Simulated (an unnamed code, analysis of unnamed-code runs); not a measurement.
# SiC (F-43m): C_Si, q = −1

How does the lattice of SiC (F-43m) respond to C_Si at charge −1, and which states lie at the filling edge? The model is a cell of 54 host atoms with 1 Si taken out and 1 C put in.

Method: plane-wave PAW DFT, PBE; relaxation and single points of a defect supercell at fixed charge in a uniform background, in the unnamed code.

## 1. Set-up

The cell holds 54 atoms: 26 Si and 28 C. Its edges and angles: a = 9.290 Å, b = 9.290 Å, c = 9.290 Å, α = 60.0°, β = 60.0°, γ = 60.0°. It derives from SiC (space group F-43m). Nearest the centre at fractional (0.333, 0.667, 0.667): C35 at 0.00 Å, C18 at 1.90 Å, C36 at 1.90 Å, C30 at 1.90 Å, C34 at 1.90 Å, Si25 at 3.10 Å, Si17 at 3.10 Å, Si13 at 3.10 Å. The cell carries charge −1.

Screening for the image-charge correction: ε∞ = 7.06, ε0 = 10.43, computed on the host (DFPT, PBEsol, on the r2SCAN cell), and a cell off the functional's own equilibrium shifts the ionic part.

The cell's shortest repeat is 9.3 Å.

The total moment is held at 1 μB.

## 2. Geometry, PBE

Each atom starts 0.05 Å or so off its site in a random direction: a symmetric start keeps its symmetry, and would miss off-centre moves and Jahn–Teller distortions. Forces are taken at the zone centre alone. The cell holds 1 electron more than the neutral one, with a uniform background that keeps it neutral on the whole. The electron count is odd, so at least one spin is unpaired; this run locks the moment at 1 μB.

qm1_M1.relax_smeared/input.yaml reads:

```yaml
crystal:
  lattice:
    - [0.0, 6.56908479, 6.56908479]
    - [6.56908479, 0.0, 6.56908479]
    - [6.56908479, 6.56908479, 0.0]
  atoms:
    - { symbol: Si, position: [0.0, 0.0, 0.0] }
    - { symbol: C, position: [0.08333333, 0.08333333, 0.08333333] }
    - { symbol: Si, position: [0.0, 0.0, 0.33333333] }
    - { symbol: C, position: [0.08333333, 0.08333333, 0.41666667] }
    - { symbol: Si, position: [0.0, 0.0, 0.66666667] }
    - { symbol: C, position: [0.08333333, 0.08333333, 0.75] }
    - { symbol: Si, position: [0.0, 0.33333333, 0.0] }
    - { symbol: C, position: [0.08333333, 0.41666667, 0.08333333] }
    - { symbol: Si, position: [0.0, 0.33333333, 0.33333333] }
    - { symbol: C, position: [0.08333333, 0.41666667, 0.41666667] }
    - { symbol: Si, position: [0.0, 0.33333333, 0.66666667] }
    - { symbol: C, position: [0.08333333, 0.41666667, 0.75] }
    - { symbol: Si, position: [0.0, 0.66666667, 0.0] }
    - { symbol: C, position: [0.08333333, 0.75, 0.08333333] }
    - { symbol: Si, position: [0.0, 0.66666667, 0.33333333] }
    - { symbol: C, position: [0.08333333, 0.75, 0.41666667] }
    - { symbol: Si, position: [0.0, 0.66666667, 0.66666667] }
    - { symbol: C, position: [0.08333333, 0.75, 0.75] }
    - { symbol: Si, position: [0.33333333, 0.0, 0.0] }
    - { symbol: C, position: [0.41666667, 0.08333333, 0.08333333] }
    - { symbol: Si, position: [0.33333333, 0.0, 0.33333333] }
    - { symbol: C, position: [0.41666667, 0.08333333, 0.41666667] }
    - { symbol: Si, position: [0.33333333, 0.0, 0.66666667] }
    - { symbol: C, position: [0.41666667, 0.08333333, 0.75] }
    - { symbol: Si, position: [0.33333333, 0.33333333, 0.0] }
    - { symbol: C, position: [0.41666667, 0.41666667, 0.08333333] }
    - { symbol: Si, position: [0.33333333, 0.33333333, 0.33333333] }
    - { symbol: C, position: [0.41666667, 0.41666667, 0.41666667] }
    - { symbol: Si, position: [0.33333333, 0.33333333, 0.66666667] }
    - { symbol: C, position: [0.41666667, 0.41666667, 0.75] }
    - { symbol: Si, position: [0.33333333, 0.66666667, 0.0] }
    - { symbol: C, position: [0.41666667, 0.75, 0.08333333] }
    - { symbol: Si, position: [0.33333333, 0.66666667, 0.33333333] }
    - { symbol: C, position: [0.41666667, 0.75, 0.41666667] }
    - { symbol: C, position: [0.33333333, 0.66666667, 0.66666667] }
    - { symbol: C, position: [0.41666667, 0.75, 0.75] }
    - { symbol: Si, position: [0.66666667, 0.0, 0.0] }
    - { symbol: C, position: [0.75, 0.08333333, 0.08333333] }
    - { symbol: Si, position: [0.66666667, 0.0, 0.33333333] }
    - { symbol: C, position: [0.75, 0.08333333, 0.41666667] }
    - { symbol: Si, position: [0.66666667, 0.0, 0.66666667] }
    - { symbol: C, position: [0.75, 0.08333333, 0.75] }
    - { symbol: Si, position: [0.66666667, 0.33333333, 0.0] }
    - { symbol: C, position: [0.75, 0.41666667, 0.08333333] }
    - { symbol: Si, position: [0.66666667, 0.33333333, 0.33333333] }
    - { symbol: C, position: [0.75, 0.41666667, 0.41666667] }
    - { symbol: Si, position: [0.66666667, 0.33333333, 0.66666667] }
    - { symbol: C, position: [0.75, 0.41666667, 0.75] }
    - { symbol: Si, position: [0.66666667, 0.66666667, 0.0] }
    - { symbol: C, position: [0.75, 0.75, 0.08333333] }
    - { symbol: Si, position: [0.66666667, 0.66666667, 0.33333333] }
    - { symbol: C, position: [0.75, 0.75, 0.41666667] }
    - { symbol: Si, position: [0.66666667, 0.66666667, 0.66666667] }
    - { symbol: C, position: [0.75, 0.75, 0.75] }
  host:
    repeats: [3, 3, 3]
    atoms:
      - { symbol: Si, position: [0.0, 0.0, 0.0] }
      - { symbol: C, position: [0.25, 0.25, 0.25] }
total_charge: -1
basis:
  ecutwfc: 420
  xc_grid: 2
hamiltonian:
  xc: pbe
  pseudopotentials: { kind: paw, paw: { folder: soft_1 } }
kpoints:
  mp_grid: { grid: [1, 1, 1] }
magnetization:
  spin_polarized: true
  initial_magnetization: 1
  spin_locking: { lock_magnetization: hard }
scf:
  occupations: { method: fermi_dirac, width: 0.01 }
  max_iter: 80
output:
  forces: true
  charged_corrections:
    epsilon: 7.06
    static_epsilon: 10.43
    defect_position: [0.333333, 0.666667, 0.666667]
relax:
  f_tol: 0.01
  max_steps: 80
  random_displacement: { amplitude: 0.05, seed: 1924 }
checkpoint:
  write: "../qm1_M1.relax_smeared.run"
  compress: false
  write_wavefunctions: true
  write_every: 100000
```

Launch:

```bash
$ dft run input.yaml --threads 4 --pin off --max-ram 7536MiB --backend cpu --events-out ev --progress --plain --runs-dir out
```

Numbers of over 12 decimals in the logs are rounded to 6 here.

The program printed:

```text
[... repeated set-up lines and file paths are left out, and long positions are rounded to six places ...]
Engine: dft, aarch64-unknown-linux-gnu
Pseudopotentials: kind: paw
Pseudopotential: Si, paw, valence charge 4, recommended cutoff 420 eV (normal), soft_1/Si.paw
Pseudopotential: C, paw, valence charge 4, recommended cutoff 420 eV (normal), soft_1/C.paw
Functional definition: PBE
  parameter kappa = 0.804
  parameter beta = 0.066725
  exchange = pbe_x(kappa = kappa, mu = beta*pi^2/3)
  correlation = pbe_c(beta = beta)
Crystal: 54 atoms, lattice volume = 566.950 Å³
Basis set: ecut = 420 eV, 11017 PW (Γ), exchange–correlation on 128×128×128 points (8 copies of the dense FFT grid, shifted against one another)
Bands: 163, of which v1, the nominal top of the filled ones, is band 109 counted from 1 (108 counted from 0)
Symmetry: 1 space group operations
k-points: 1
Non-local potential: Si, projectors of the file, l = 0: 2, l = 1: 2, l = 2: 1
Non-local potential: C, projectors of the file, l = 0: 2, l = 1: 2, l = 2: 1
PAW form: soft (Blöchl's): semilocal exchange-correlation on the pseudo side does not see the compensation charge
PAW one-centre angular grid: Si, 110 points (default); XC on 64 Gauss nodes
PAW one-centre angular grid: C, 110 points (default); XC on 64 Gauss nodes
Initial density: superposition of atomic densities (chi_scale 0.1, normalization cell)
Starting moments: Σ|m| = 1 μB on 54 of 54 sites
Initial wavefunctions: pseudopotential atomic-orbital guess
Functional: x = pbe(κ = 0.804, μ = 0.219515), c = pbe(β = 0.066725)
SCF iter   1: F=—  HF=-23587.496684 eV  |F-HF|=—  |Δ(HF+E_count)|=         —  Δρ=7.58e-2 (↑7.48e-2 ↓7.58e-2)  dr2=1.59e2  dr2_m=5.43e-2  M=1.000 μB ∫|m|=1.004 μB  β_m=0.30  ethr=3.10e-3  ⟨swp⟩=6.0  Hψ=1404  notcnv=0  defer=49
preconditioner: auto → Resta (q_TF=auto, 2.325 Å⁻¹)  ε∞=4.4  [insulator: Δε(μ)=0.734 eV  Ē_g=12.396 eV  σ=0.010 eV  W_gap=1.00  n_scr=112 (ndim 8)  ℏωp=23.0 eV  f_vac=0.000  D(μ)=0.00/eV (n_scr^D=0)  ε∞_Penn≈4.4]
spin=Collinear: Resta preconditioning applied to the charge; magnetization (m = ρ↑ − ρ↓) channel mixes plain (no charge-response kernel on spin).
SCF iter   2: F=—  HF=-23552.079385 eV  |F-HF|=—  |Δ(HF+E_count)|=    3.54e1  Δρ=4.29e-2 (↑4.22e-2 ↓4.29e-2)  dr2=4.94e1  dr2_m=1.87e-2  M=1.000 μB ∫|m|=1.010 μB  β_m=0.48  ethr=3.10e-3  ⟨swp⟩=3.0  Hψ=617  notcnv=0  defer=96
SCF iter   3: F=—  HF=-23537.664084 eV  |F-HF|=—  |Δ(HF+E_count)|=    1.44e1  Δρ=1.21e-2 (↑1.19e-2 ↓1.21e-2)  dr2=2.16e0  dr2_m=1.98e-3  M=1.000 μB ∫|m|=1.069 μB  β_m=0.68  ethr=3.10e-3  ⟨swp⟩=3.0  Hψ=545  notcnv=0  defer=96
SCF iter   4: F=—  HF=-23537.526288 eV  |F-HF|=—  |Δ(HF+E_count)|=   1.38e-1  Δρ=4.07e-3 (↑4.07e-3 ↓3.70e-3)  dr2=4.32e-1  dr2_m=7.05e-4  M=1.000 μB ∫|m|=1.123 μB  β_m=0.61  ethr=9.97e-4  ⟨swp⟩=3.0  Hψ=393  notcnv=0  defer=95
SCF iter   5: F=—  HF=-23537.491447 eV  |F-HF|=—  |Δ(HF+E_count)|=   3.48e-2  Δρ=8.98e-4 (↑8.57e-4 ↓8.98e-4)  dr2=1.25e-2  dr2_m=4.96e-5  M=1.000 μB ∫|m|=1.136 μB  β_m=0.81  ethr=1.99e-4  ⟨swp⟩=2.5  Hψ=408  notcnv=0  defer=95
SCF iter   6: F=—  HF=-23537.501890 eV  |F-HF|=—  |Δ(HF+E_count)|=   1.04e-2  Δρ=2.91e-4 (↑2.91e-4 ↓2.76e-4)  dr2=1.23e-3  dr2_m=6.68e-6  M=1.000 μB ∫|m|=1.142 μB  β_m=0.90  ethr=5.78e-6  ⟨swp⟩=3.0  Hψ=464  notcnv=0  defer=95
SCF iter   7: F=—  HF=-23537.503654 eV  |F-HF|=—  |Δ(HF+E_count)|=   1.76e-3  Δρ=4.60e-5 (↑4.43e-5 ↓4.60e-5)  dr2=3.96e-5  dr2_m=6.56e-7  M=1.000 μB ∫|m|=1.144 μB  β_m=0.95  ethr=5.65e-7  ⟨swp⟩=2.0  Hψ=557  notcnv=0  defer=95
SCF iter   8: F=—  HF=-23537.503685 eV  |F-HF|=—  |Δ(HF+E_count)|=   3.06e-5  Δρ=1.69e-5 (↑1.69e-5 ↓1.43e-5)  dr2=7.45e-6  dr2_m=6.14e-8  M=1.000 μB ∫|m|=1.145 μB  β_m=0.86  ethr=1.82e-8  ⟨swp⟩=2.0  Hψ=448  notcnv=0  defer=95
SCF iter   9: F=—  HF=-23537.503684 eV  |F-HF|=—  |Δ(HF+E_count)|=   1.01e-6  Δρ=4.05e-6 (↑3.89e-6 ↓4.05e-6)  dr2=2.71e-7  dr2_m=2.63e-8  M=1.000 μB ∫|m|=1.145 μB  β_m=0.84  ethr=1.15e-9  ⟨swp⟩=4.0  Hψ=931  notcnv=0
SCF iter  10: F=—  HF=-23537.503684 eV  |F-HF|=—  |Δ(HF+E_count)|=   5.70e-8  Δρ=1.26e-6 (↑1.26e-6 ↓1.17e-6)  dr2=8.09e-9  dr2_m=5.65e-9  M=1.000 μB ∫|m|=1.145 μB  β_m=0.92  ethr=1.25e-10  ⟨swp⟩=3.0  Hψ=705  notcnv=0
SCF iter  11: F=-23537.503684 eV  HF=-23537.503684 eV  |F-HF|=1.39e-9  |Δ(HF+E_count)|=   1.47e-8  Δρ=5.25e-7 (↑4.63e-7 ↓5.25e-7)  dr2=2.97e-9  dr2_m=7.75e-10  M=1.000 μB ∫|m|=1.145 μB  ethr=3.73e-12  ⟨swp⟩=2.0  Hψ=545  notcnv=0
SCF 1 converged in 11 iterations: F = -23537.503684 eV  dr2 = 2.97e-9
  greatest PAW one-centre occupation: 0.721 electrons in one spin orbital (limit 2), on the C atom at site 34 (counted from 0), in its partial waves of l = 0
relax step   1: F+E_penalty+E_count = -23537.50368415 eV  Δ(F+E_penalty+E_count) = +0.000e0 eV  max|allowed force component| = 2.411e0 eV/Å  Δτ_max = 0.0000 Å  (11 SCF iters, dr2 threshold 2.50e-6 eV, accepted)
[... the SCF cycles and remarks between the steps are left out from here to the last step ...]
relax step   2: F+E_penalty+E_count = -23539.14396831 eV  Δ(F+E_penalty+E_count) = -1.640e0 eV  max|allowed force component| = 1.318e0 eV/Å  Δτ_max = 0.1115 Å  (6 SCF iters, dr2 threshold 1.00e-4 eV, accepted)
relax step   3: F+E_penalty+E_count = -23539.85743656 eV  Δ(F+E_penalty+E_count) = -7.135e-1 eV  max|allowed force component| = 2.529e-1 eV/Å  Δτ_max = 0.1534 Å  (6 SCF iters, dr2 threshold 1.00e-4 eV, accepted)
relax step   4: F+E_penalty+E_count = -23539.87167852 eV  Δ(F+E_penalty+E_count) = -1.424e-2 eV  max|allowed force component| = 3.831e-2 eV/Å  Δτ_max = 0.0187 Å  (6 SCF iters, dr2 threshold 4.00e-6 eV, accepted)
SCF iter   1: F=—  HF=-23539.871644 eV  |F-HF|=—  |Δ(HF+E_count)|=         —  Δρ=7.19e-5 (↑7.19e-5 ↓6.99e-5)  dr2=1.67e-4  dr2_m=1.44e-6  M=1.000 μB ∫|m|=1.194 μB  β_m=0.30  ethr=2.09e-6  ⟨swp⟩=5.0  Hψ=655  notcnv=0  defer=93
SCF iter   2: F=—  HF=-23539.871628 eV  |F-HF|=—  |Δ(HF+E_count)|=   1.65e-5  Δρ=5.19e-5 (↑5.19e-5 ↓5.01e-5)  dr2=7.97e-5  dr2_m=8.94e-7  M=1.000 μB ∫|m|=1.194 μB  β_m=0.64  ethr=7.69e-8  ⟨swp⟩=1.5  Hψ=377  notcnv=0  defer=93
SCF iter   3: F=—  HF=-23539.872009 eV  |F-HF|=—  |Δ(HF+E_count)|=   3.81e-4  Δρ=1.09e-5 (↑1.09e-5 ↓9.69e-6)  dr2=3.41e-6  dr2_m=7.13e-8  M=1.000 μB ∫|m|=1.194 μB  β_m=0.66  ethr=3.67e-8  ⟨swp⟩=2.0  Hψ=406  notcnv=0  defer=93
SCF iter   4: F=—  HF=-23539.872009 eV  |F-HF|=—  |Δ(HF+E_count)|=   3.01e-7  Δρ=5.11e-6 (↑5.11e-6 ↓3.79e-6)  dr2=5.54e-7  dr2_m=2.03e-8  M=1.000 μB ∫|m|=1.194 μB  β_m=0.82  ethr=1.57e-9  ⟨swp⟩=2.0  Hψ=448  notcnv=0  defer=93
iter 5 did not close the SCF: its close was put off for a magnetic moment that had not settled (scf_convergence_deferred on its scf_iter line)
SCF iter   5: F=-23539.872009 eV  HF=-23539.872009 eV  |F-HF|=1.08e-8  |Δ(HF+E_count)|=   5.84e-8  Δρ=1.19e-6 (↑1.19e-6 ↓1.07e-6)  dr2=3.29e-8  dr2_m=4.34e-10  M=1.000 μB ∫|m|=1.194 μB  β_m=0.83  ethr=4.61e-11  ⟨swp⟩=4.5  Hψ=951  notcnv=0
SCF iter   6: F=-23539.872009 eV  HF=-23539.872009 eV  |F-HF|=1.77e-9  |Δ(HF+E_count)|=   1.04e-9  Δρ=4.72e-7 (↑4.72e-7 ↓4.36e-7)  dr2=5.65e-9  dr2_m=5.10e-11  M=1.000 μB ∫|m|=1.194 μB  ethr=1.52e-11  ⟨swp⟩=2.0  Hψ=992  notcnv=0
SCF 5 converged in 6 iterations: F = -23539.872009 eV  dr2 = 5.65e-9
relax step   5: F+E_penalty+E_count = -23539.87200903 eV  Δ(F+E_penalty+E_count) = -3.305e-4 eV  max|allowed force component| = 7.241e-3 eV/Å  Δτ_max = 0.0022 Å  (6 SCF iters, accepted)
NSCF: frozen V_eff on 1 k-points
the band table was solved once a step of the walk had ended and its energy, with any forces and stress, was formed, with the checks that follow a solve (1746 applications of the Hamiltonian). They found nothing against the state; [...]
SCF converged after 6 iterations
Stability checked in part: among states of this total moment the steps that led to this state did not find it unstable. No probe was made; neither looks for a lower state of another moment (fixed_total_moment; see scf.lower_state_search)
Magnetization: 1.0000 μB (109.0000 up, 108.0000 down)
Absolute magnetization: 1.1961 μB (∫|ρ↑−ρ↓|, with the PAW one-centre terms)
Spin contamination: 0.0015 ħ² per cell (⟨S²⟩ above its minimum at these occupations)
Per-site moments (μB) at R_I (Å): [(0.00175257, 0.782036), (0.00278504, 0.782036), (0.00172919, 0.782025), [... 51 left out ...]
Free energy (F): -23539.872009 eV
Harris-Foulkes:  -23539.872009 eV  (|F-HF|=1.77e-9)
Internal energy: -23539.872009 eV  (E = F + TS)
E sigma→0 (E₀):  -23539.872009 eV
Fermi energy:    11.394561 (↑ 11.505976, ↓ 10.433034) eV
--- Per-component energies (eV) ---
  E_band       = 754.078111
  E_kinetic    = 3661.360100
  E_local      = -2742.579795  (includes V_loc(G=0)·N_el)
  E_nonlocal   = 1202.420981
  E_hartree    = 916.170627
  E_xc         = -2837.545903
  E_vxc        = -2937.608508  (∫ρ·V_xc dr)
  E_paw        = -16104.659741  (= ΣΔE_a)
  E_vpaw       = -261.857222  (= ΣTr[D̂ρ^β])
  E_aug_tail   = 0.001386  (compensation charges beyond the density's cutoff)
  E_ewald      = -7635.039663
  E_smearing   = -0.000000  (= −TS)
  E_closure    = 0.000000  (closes the sum)
  E_deformation_potential = -17.569841  (in the stress; not in F)
  Σ components = -23539.872009   (vs F -23539.872009, Δ=0.00e0)
--- Forces (eV/Å), atoms counted from 1 ---
  atom   1  Si    -0.00088646     0.00092156    -0.00101772
  atom   2  C     -0.00062453    -0.00110825    -0.00017605
  [... 15 atoms left out ...]
  atom  18  C      0.00127982    -0.00011964    -0.00074531
  [... 4 atoms left out ...]
  atom  23  Si    -0.00172911    -0.00353323     0.00028391
  [... 1 atom left out ...]
  atom  25  Si     0.00383886    -0.00322346     0.00325263
  [... 4 atoms left out ...]
  atom  30  C      0.00075746     0.00053846    -0.00165562
  atom  31  Si    -0.00303341    -0.00238286    -0.00532981
  [... 2 atoms left out ...]
  atom  34  C      0.00005420    -0.00148557     0.00029982
  atom  35  C     -0.00093473     0.00179883     0.00054399
  atom  36  C      0.00184018     0.00023779    -0.00072294
  [... 10 atoms left out ...]
  atom  47  Si    -0.00004125    -0.00179492     0.00350896
  [... 5 atoms left out ...]
  atom  53  Si    -0.00505480    -0.00065902     0.00022568
  [... 1 atom left out ...]
  max |Σ_I F_I| component: 7.38e-6 eV/Å
--- Charged-cell corrections in eV (Makov–Payne, q = -1.000 e, ε = 10.430) ---
  F (periodic)     = -23539.872009  (uncorrected; the corrections below are reported, never added to it)
  E_corr1          = +0.240896  (monopole, q²α_M/2εL)
  F Makov-Payne    = -23539.631113  (F + E_corr1; no measured alignment; for a localised charge, not one spread in a band: unchecked)
  no potential alignment in this run, which stands beside a crystal: run the host's input off dft write-host-input, and read the two finished runs by dft place-levels (neither reads a slab, a wire or a sheet, whose cell leaves a vacuum)
--- Band table (eV) ---
  k-point 0 ↑: bands = ["-6.1374", "-4.7556", "-4.0453", "-4.0452", [... 155 left out ...] "16.8012", "18.0421", "18.0422", "18.0424"]
  k-point 0 ↓: bands = ["-6.1037", "-4.7030", "-4.0252", "-4.0251", [... 155 left out ...] "16.8249", "18.0567", "18.0568", "18.0570"]
--- Relaxed structure (5 steps of the walk, 5 accepted, 0 SCFs on fresh bases) ---
  F+E_penalty+E_count = -23539.87200903 eV   max|allowed force component| = 7.241e-3 eV/Å
  atoms:
    - { symbol: Si, position: [-0.000460, -0.000611, 0.000115] }
    - { symbol: C, position: [0.083524, 0.082351, 0.083104] }
    [... 15 atoms left out ...]
    - { symbol: C, position: [0.108394, 0.740728, 0.741474] }
    [... 4 atoms left out ...]
    - { symbol: Si, position: [0.331585, -0.004532, 0.665081] }
    [... 1 atom left out ...]
    - { symbol: Si, position: [0.331586, 0.339172, -0.003758] }
    [... 4 atoms left out ...]
    - { symbol: C, position: [0.407992, 0.441135, 0.741471] }
    - { symbol: Si, position: [0.331594, 0.664339, -0.003769] }
    [... 2 atoms left out ...]
    - { symbol: C, position: [0.407982, 0.740724, 0.441900] }
    - { symbol: C, position: [0.333084, 0.665837, 0.666575] }
    - { symbol: C, position: [0.407997, 0.740738, 0.741476] }
    [... 10 atoms left out ...]
    - { symbol: Si, position: [0.662714, 0.339217, 0.665073] }
    [... 5 atoms left out ...]
    - { symbol: Si, position: [0.662700, 0.664337, 0.665083] }
    [... 1 atom left out ...]
```

The job ended after 21 s (4 threads of Arm Neoverse V2, shared host; peak memory 0.88 GiB; 78 s of CPU time).

The steps of the relaxation:

| step | energy less that of the first step (eV) | largest force component (eV/Å) |
| --- | --- | --- |
| 1 | 0.0000 | 2.4105 |
| 2 | -1.6403 | 1.3185 |
| 3 | -2.3538 | 0.2529 |
| 4 | -2.3680 | 0.0383 |
| 5 | -2.3683 | 0.0072 |

The atoms that moved most (Å, from the sites as typed, ahead of the random displacement, the mean shift of all atoms taken out):

| atom | dx | dy | dz | length |
| --- | --- | --- | --- | --- |
| C34 | 0.111 | 0.111 | -0.111 | 0.192 |
| C18 | -0.111 | 0.111 | 0.111 | 0.192 |
| C30 | 0.111 | -0.111 | 0.111 | 0.192 |
| C36 | -0.111 | -0.111 | -0.111 | 0.192 |
| Si29 | 0.034 | -0.020 | 0.034 | 0.052 |
| Si17 | -0.020 | 0.034 | 0.034 | 0.052 |
| Si33 | 0.034 | 0.034 | -0.020 | 0.052 |
| Si51 | 0.034 | 0.020 | -0.034 | 0.052 |

The largest force component ends at 0.0072 eV/Å, within the tolerance of 0.01 eV/Å. The energy fell by 2.37 eV, counted from the randomly displaced start.

Neighbours of C35 at the end:

```
atom  distance (Å)
 C34         1.704
 C18         1.704
 C30         1.704
 C36         1.705
Si17         3.048
Si29         3.048
Si33         3.048
 Si5         3.048
Si53         3.048
Si51         3.048
Si47         3.048
Si21         3.048
Si23         3.048
Si13         3.049
Si31         3.049
Si25         3.049
```

Among the atoms that came to bonding distance: C18–C35 1.70 Å (from 1.90); C30–C35 1.70 Å (from 1.90); C34–C35 1.70 Å (from 1.90).

(Part 1 of 2 ends here.)

[Logs are printed without paths, hosts, clocks, repeated set-up lines and the standing remarks that a program may print on its own settings, such as how far it seeks lower states.]

[Hosts, paths, dates, database ids (printed as entryN), source tags and the programs' standing remarks are cut or masked in the printed files.]

[A defect's name tells the site on which it was built; relaxed atoms can leave that site.]

[For some hosts the program warned that the k-mesh of the response run may be too coarse for force constants and the static dielectric constant; such warnings are not shown here.]
